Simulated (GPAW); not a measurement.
# KF (Pm-3m): changed settings of a GW run in GPAW

A base run on KF (Pm-3m), then changed inputs.

Method: LDA and many-body steps on it, plane waves, in GPAW 26.7.0.

Most raw output is cut from this account.

## (1) Set-up

It takes space group Pm-3m (No. 221, cubic). The conventional cell has a = 3.259 Å, b = 3.259 Å, c = 3.259 Å, α = 90.00°, β = 90.00°, γ = 90.00°. Nearest to K lie 8 F at 2.82 Å. Nearest to F lie 8 K at 2.82 Å. Farther neighbours and most contacts between anions are not listed.

Coordinates:

```cif
data_structure
_symmetry_space_group_name_H-M 'Pm-3m'
_symmetry_Int_Tables_number 221
_cell_length_a 3.2590
_cell_length_b 3.2590
_cell_length_c 3.2590
_cell_angle_alpha 90.000
_cell_angle_beta 90.000
_cell_angle_gamma 90.000
_cell_volume 34.61
loop_
_atom_site_label
_atom_site_type_symbol
_atom_site_symmetry_multiplicity
_atom_site_Wyckoff_symbol
_atom_site_fract_x
_atom_site_fract_y
_atom_site_fract_z
_atom_site_occupancy
K1 K 1 a 0.00000 0.00000 0.00000 1
F1 F 1 b 0.50000 0.50000 0.50000 1
```

The cell and positions are those that the Materials Project relaxed with its own functionals (PBE, PBE+U or r2SCAN), kept fixed. This is not the form that KF usually takes at ambient conditions.

## (2) Base

This step: GPAW 26.7.0; G0W0 on LDA, plane waves, PAW.

G0W0 replaces the xc potential by the self-energy, built once from these orbitals. Only a window of levels is corrected, while the sums run over the empty bands that the input names.

The input, run.py:

```python
import json
import numpy as np
from gpaw.mpi import world
from gpaw.response.g0w0 import G0W0

gw = G0W0('full.gpw',
    filename='gw',
    kpts=[0, 7],
    bands=(6, 10),
    ecut=75,
    nbands=51,
    integrate_gamma='WS',
    ppa=True)
gw.calculate()
res = {mode: {k: v for k, v in r.items() if k != 'sigma_eskwn'}
       for mode, r in gw.all_results.items()}

if world.rank == 0:
    with open('result.json', 'w') as f:
        json.dump(res, f, default=lambda x: x.tolist())
```

Started as:

```sh
> mpirun -n 4 gpaw python run.py
```

Elapsed: 7.3 s, on 4 MPI ranks of Arm Neoverse V2, shared host; peak memory 0.93 GiB.

This step gave:

| Property | Result |
| --- | --- |
| G0W0 gap on the points computed | 9.657 eV |
| least direct G0W0 gap on the computed points | 9.709 eV |
| Z at the valence top | 0.8076 |
| Z at the conduction bottom | 0.8908 |
| starting gap on the mesh | 5.916 eV |
| k of the valence top | 0.5, 0.5, 0 |
| k of the conduction bottom | 0, 0, 0 |

The gap on the mesh goes from 5.92 eV to 9.66 eV, a correction of +3.74 eV.

## (3) Fit frequency of the plasmon pole

run.py: that of step 2 with these lines changed.

```diff
@@ -9,6 +9,7 @@
     bands=(6, 10),
-    ecut=75,
-    nbands=51,
+    ecut=100,
+    nbands=78,
     integrate_gamma='WS',
-    ppa=True)
+    ppa=True,
+    E0=50.0)
 gw.calculate()
```

Started as:

```sh
> mpirun -n 4 gpaw python run.py
```

It took 9.9 s on 4 MPI ranks; peak memory 0.95 GiB.

This step gave:

- G0W0 gap on the points computed: 9.576 eV
- least direct G0W0 gap on the computed points: 9.630 eV
- Z at the valence top: 0.8021
- Z at the conduction bottom: 0.8964
- starting gap on the mesh: 5.916 eV
- k of the valence top: 0.5, 0.5, 0
- k of the conduction bottom: 0, 0, 0

Against G0W0 in GPAW (4×4×4 mesh, 51 bands, screening to 75 eV, Godby-Needs plasmon pole), the gap moves by −0.081 eV.

## (4) Bands and relbands together

run.py: that of step 3 with these lines changed.

```diff
@@ -13,3 +13,3 @@
     ppa=True,
-    E0=50.0)
+    relbands=(-1, 1))
 gw.calculate()
```

Started as:

```sh
> mpirun -n 4 gpaw python run.py
```

Elapsed: 12 s, on 4 MPI ranks; peak memory 0.54 GiB.

The run stopped with an error after 12 s.

The program's words: ValueError: Use bands or relbands!

The fault put into this input: bands and relbands together.

## (5) The runs together

Times are wall times on 4 MPI ranks of Arm Neoverse V2, shared host, good to a factor of about two.

```csv
run,mesh,bands,screening cutoff (eV),DFT gap (eV),gap on the mesh (eV),direct (eV),time
base,4×4×4,51,75,5.916,9.657,9.709,7.3 s
fit frequency of the plasmon pole,4×4×4,78,100,5.916,9.576,9.630,9.9 s
```

## (6) Summary of results

| Property | Result |
| --- | --- |
| base | 9.657 eV |
| fit frequency of the plasmon pole | 9.576 eV |
| known limits | not at the basis limit; coarse k mesh |

In words: Fit frequency of the plasmon pole: −0.081 eV against base (keys changed: ecut_chi, nbands and E0; the shift is their joint effect). Bands and cutoff are finite, so the gap is not at the basis limit. The miss can reach some tenths of an eV and take either sign; the mesh is an error of its own. These stock PAW sets were not made for GW. In the G0W0 runs levels were corrected at 2 k points alone, so a gap called «on the mesh» is the least over those, and an edge elsewhere would be missed. The 4×4×4 mesh is coarse for this cell, which bears on the long-range parts of exchange and screening.

[Paths, hosts, dates, memory and timing lines, banners, echoed tables and standing remarks are left out of the program output.]

[Logs are printed without paths, hosts, clocks, repeated set-up lines and the standing remarks that a program may print on its own settings, such as how far it seeks lower states.]

[Runs of the session that timed out or met a known fault of the program may be left out.]

[Hosts, paths, dates, database ids (printed as entryN), source tags and the programs' standing remarks are cut or masked in the printed files.]
